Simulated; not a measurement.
# CsAgCl2 (Cmcm): Te_Cl, q = 0, part 3 of 3

One charge state (0) of a substitutional impurity in CsAgCl2 (Cmcm), run in a cell of 32 host atoms with 1 Cl taken out and 1 Te put in.

Plane-wave PAW DFT, PBEsol; relaxation and single points of a defect supercell.

So far. Step 3 (Single point on the relaxed structure): Under PBEsol at the zone centre alone, the highest filled state is spin down, spread over 7 of 32 atoms, and the lowest empty one, 0.07 eV above it, is spin down, spread over 8 of 32 atoms.

### Step 5. A twin run

Level of this step: plane-wave PAW DFT, PBEsol; relaxation of a defect supercell at fixed charge, one choice changed.

The first relaxation is repeated from another random start, with a change in its input.

Contents of q0_M1.try1/input.yaml:

```yaml
crystal:
  lattice:
    - [8.73409031, 0.0, 0.0]
    - [0.0, 0.0, -11.08843069]
    - [-2.18352258, 9.44211169, 0.0]
  atoms:
    - { symbol: Cs, position: [0.29320314, 0.375, 0.17281256] }
    - { symbol: Cs, position: [0.20679686, 0.125, 0.82718744] }
    - { symbol: Ag, position: [0.40024601, 0.375, 0.60098403] }
[... 1 atom line left out ...]
    - { symbol: Cl, position: [0.11379694, 0.375, 0.45518774] }
[... 4 atom lines left out ...]
    - { symbol: Cs, position: [0.20679686, 0.625, 0.82718744] }
    - { symbol: Ag, position: [0.40024601, 0.875, 0.60098403] }
    - { symbol: Ag, position: [0.09975399, 0.625, 0.39901597] }
    - { symbol: Cl, position: [0.11379694, 0.875, 0.45518774] }
    - { symbol: Te, position: [0.38620306, 0.625, 0.54481226] }
    - { symbol: Cl, position: [0.4659224, 0.875, 0.86368959] }
[... 5 atom lines left out ...]
    - { symbol: Cl, position: [0.61379694, 0.375, 0.45518774] }
[... 4 atom lines left out ...]
    - { symbol: Cs, position: [0.70679686, 0.625, 0.82718744] }
[... 1 atom line left out ...]
    - { symbol: Ag, position: [0.59975399, 0.625, 0.39901597] }
    - { symbol: Cl, position: [0.61379694, 0.875, 0.45518774] }
[... 2 atom lines left out ...]
    - { symbol: Cl, position: [0.5340776, 0.625, 0.13631041] }
  host:
    repeats: [2, 2, 1]
    atoms:
      - { symbol: Cs, position: [0.58640628, 0.75, 0.17281256] }
      - { symbol: Cs, position: [0.41359372, 0.25, 0.82718744] }
      # ... 6 more atoms of the perfect host
basis:
  ecutwfc: 420
  xc_grid: 2
hamiltonian:
  xc: pbesol
kpoints:
  mp_grid: { grid: [1, 1, 1] }
magnetization:
  spin_polarized: true
  initial_magnetization: 1
  spin_locking: { lock_magnetization: hard }
scf:
  occupations: { method: fermi_dirac, width: 0.01 }
  max_iter: 80
output:
  forces: true
  charged_corrections:
    epsilon: [3.49, 3.45, 3.58]
    static_epsilon: [8.67, 7.3, 13.45]
    defect_position: [0.387446, 0.625, 0.549785]
relax:
  f_tol: 0.01
  max_steps: 40
  random_displacement: { amplitude: 0.08, seed: 7836 }
  constraints:
    - { sites: [0, 1, 3, 4, 5, 6, 7, 8, 12, 14, 15, 16, 17, 18, 19, 20, 21, 22, 23, 24, 26, 28, 29, 30, 31], fix: xyz }
```

The run is started by

```sh
dft run input.yaml --threads 2 --pin off --max-ram 3768MiB --backend cpu --events-out ev --progress --plain --runs-dir out
```

Numbers of over 12 decimals in the logs are rounded to 6 here.

What it wrote:

```text
[...]
Crystal: 32 atoms, lattice volume = 914.444 Å³
Basis set: ecut = 420 eV, 17897 PW (Γ), exchange–correlation on 120×150×144 points (8 copies of the dense FFT grid, shifted against one another)
Bands: 208, of which v1, the nominal top of the filled ones, is band 173 counted from 1 (172 counted from 0)
Symmetry: 1 space group operations
k-points: 1
[...]
Starting moments: Σ|m| = 1 μB on 32 of 32 sites
[...]
SCF iter   1: F=—  HF=-127730.782870 eV  |F-HF|=—  |Δ(HF+E_count)|=         —  Δρ=2.08e-2 (↑1.93e-2 ↓2.08e-2)  dr2=5.65e1  dr2_m=4.37e-2  M=1.000 μB ∫|m|=1.024 μB  β_m=0.30  ethr=3.10e-3  ⟨swp⟩=7.0  Hψ=1734  notcnv=0  defer=40
[...]
SCF iter  19: F=-127713.539421 eV  HF=-127713.539422 eV  |F-HF|=2.52e-7  |Δ(HF+E_count)|=   2.06e-8  Δρ=2.41e-6 (↑1.66e-6 ↓2.41e-6)  dr2=3.49e-7  dr2_m=5.06e-9  M=1.000 μB ∫|m|=1.036 μB  ethr=3.38e-10  ⟨swp⟩=3.0  Hψ=1049  notcnv=0
SCF 1 converged in 19 iterations: F = -127713.539421 eV  dr2 = 3.49e-7
[...]
relax step   1: F+E_penalty+E_count = -127713.53942137 eV  Δ(F+E_penalty+E_count) = +0.000e0 eV  max|allowed force component| = 1.043e0 eV/Å  Δτ_max = 0.0000 Å  (19 SCF iters, dr2 threshold 2.50e-6 eV, accepted)
[...]
relax step   2: F+E_penalty+E_count = -127713.76318628 eV  Δ(F+E_penalty+E_count) = -2.238e-1 eV  max|allowed force component| = 2.876e-1 eV/Å  Δτ_max = 0.1744 Å  (13 SCF iters, dr2 threshold 6.79e-5 eV, accepted)
[...]
F+E_penalty+E_count = -127713.81333677 eV   max|allowed force component| = 7.796e-3 eV/Å
  atoms:
    - { symbol: Cs, position: [0.29320314, 0.375, 0.172813] }
    - { symbol: Cs, position: [0.206797, 0.125000, 0.827187] }
    - { symbol: Ag, position: [0.401934, 0.374910, 0.600798] }
    - { symbol: Ag, position: [0.09975399, 0.125000, 0.399016] }
    - { symbol: Cl, position: [0.11379694, 0.375, 0.45518774] }
    - { symbol: Cl, position: [0.38620306, 0.125000, 0.54481226] }
    - { symbol: Cl, position: [0.465922, 0.375, 0.86368959] }
    - { symbol: Cl, position: [0.0340776, 0.125000, 0.13631041] }
    - { symbol: Cs, position: [0.29320314, 0.875000, 0.172813] }
    - { symbol: Cs, position: [0.191978, 0.625001, 0.842359] }
    - { symbol: Ag, position: [0.401992, 0.875057, 0.600824] }
    - { symbol: Ag, position: [0.099776, 0.625013, 0.396358] }
    - { symbol: Cl, position: [0.11379694, 0.875000, 0.45518774] }
    - { symbol: Te, position: [0.386646, 0.624992, 0.564010] }
    - { symbol: Cl, position: [0.465922, 0.875000, 0.86368959] }
    - { symbol: Cl, position: [0.0340776, 0.625000, 0.13631041] }
    - { symbol: Cs, position: [0.793203, 0.375, 0.172813] }
    - { symbol: Cs, position: [0.70679686, 0.125000, 0.827187] }
    - { symbol: Ag, position: [0.90024601, 0.375, 0.600984] }
    - { symbol: Ag, position: [0.59975399, 0.125000, 0.399016] }
    - { symbol: Cl, position: [0.61379694, 0.375, 0.45518774] }
[...]
- { symbol: Cs, position: [0.793203, 0.875000, 0.172813] }
    - { symbol: Cs, position: [0.723793, 0.625036, 0.839021] }
    - { symbol: Ag, position: [0.90024601, 0.875000, 0.600984] }
    - { symbol: Ag, position: [0.584180, 0.625033, 0.394529] }
    - { symbol: Cl, position: [0.61379694, 0.875000, 0.45518774] }
    - { symbol: Cl, position: [0.886203, 0.625000, 0.54481226] }
    - { symbol: Cl, position: [0.9659224, 0.875000, 0.86368959] }
    - { symbol: Cl, position: [0.5340776, 0.625000, 0.13631041] }
[key lines of the parts left out:]
SCF converged after 2 iterations
Magnetization: 1.0000 μB (173.0000 up, 172.0000 down)
Free energy (F): -127713.813337 eV
Fermi energy:    6.484320 (↑ 7.247015, ↓ 6.484320) eV
```

Run time: 2.1 min. Hardware: 2 threads of Arm Neoverse V2, shared host; peak memory 1.4 GiB.

The run converged with other settings, drawn as a test and not checked for convergence; the results below rest on the first set.

What was changed: neighbours alone relax (within 3.6 A).

Its energy stands 0.238 eV above that of the sound run.

### Step 6. What came out

| Quantity | Value |
| --- | --- |
| charge | 0 |
| total moment | 1.00 μB, locked in the input |
| energy gained in the first finished relaxation of this state as set up | 0.62 eV, from the randomly displaced start |
| largest displacement from the ideal sites | 0.32 Å |
| neighbours of Te14 | Ag 2.62, Ag 2.67, Ag 2.82, Ag 2.82, Cs 3.53, Cs 3.56 Å |
| move of Te14 off its site | 0.06 Å |
| highest filled state at the first k-point | spin down, spread over 7 of 32 atoms |
| lowest empty state at the first k-point | 0.07 eV above it, spin down, spread over 8 of 32 atoms |
| largest moment in an atom's sphere | 0.15 μB on Te14 |
| largest contact hyperfine coupling | -36 MHz (107Ag, Ag11) |

**Reading.** At charge 0 the cell relaxes by 0.62 eV from its start (a figure that depends in part on that start) in its first finished relaxation; after the last one (PBEsol) atoms stand up to 0.32 Å from the ideal sites; at the first k-point the highest filled state is spread over 7 of 32 atoms and the lowest empty one lies 0.07 eV above it. The energy fell by 0.623 eV from the randomly displaced start; against the sites as typed, Cl32 ends farthest off, by 0.32 Å, once the mean shift is taken out. Fixed occupations did not converge here, and a width of 0.01 eV did. Keep in mind: sampling at the zone centre alone can move energies of charged and open-shell states by tenths of an eV or more in cells of this size; the images are only 8.7 Å apart; PBEsol makes the gap too small and tends to spread out bound carriers; spin–orbit coupling, which can matter with heavy atoms, is left out.

[Logs are printed without paths, hosts, clocks, repeated set-up lines and the standing remarks that a program may print on its own settings, such as how far it seeks lower states.]

[Hosts, paths, dates, database ids (printed as entryN), source tags and the programs' standing remarks are cut or masked in the printed files.]

[A defect's name tells the site on which it was built; relaxed atoms can leave that site.]

[For some hosts the program warned that the k-mesh of the response run may be too coarse for force constants and the static dielectric constant; such warnings are not shown here.]
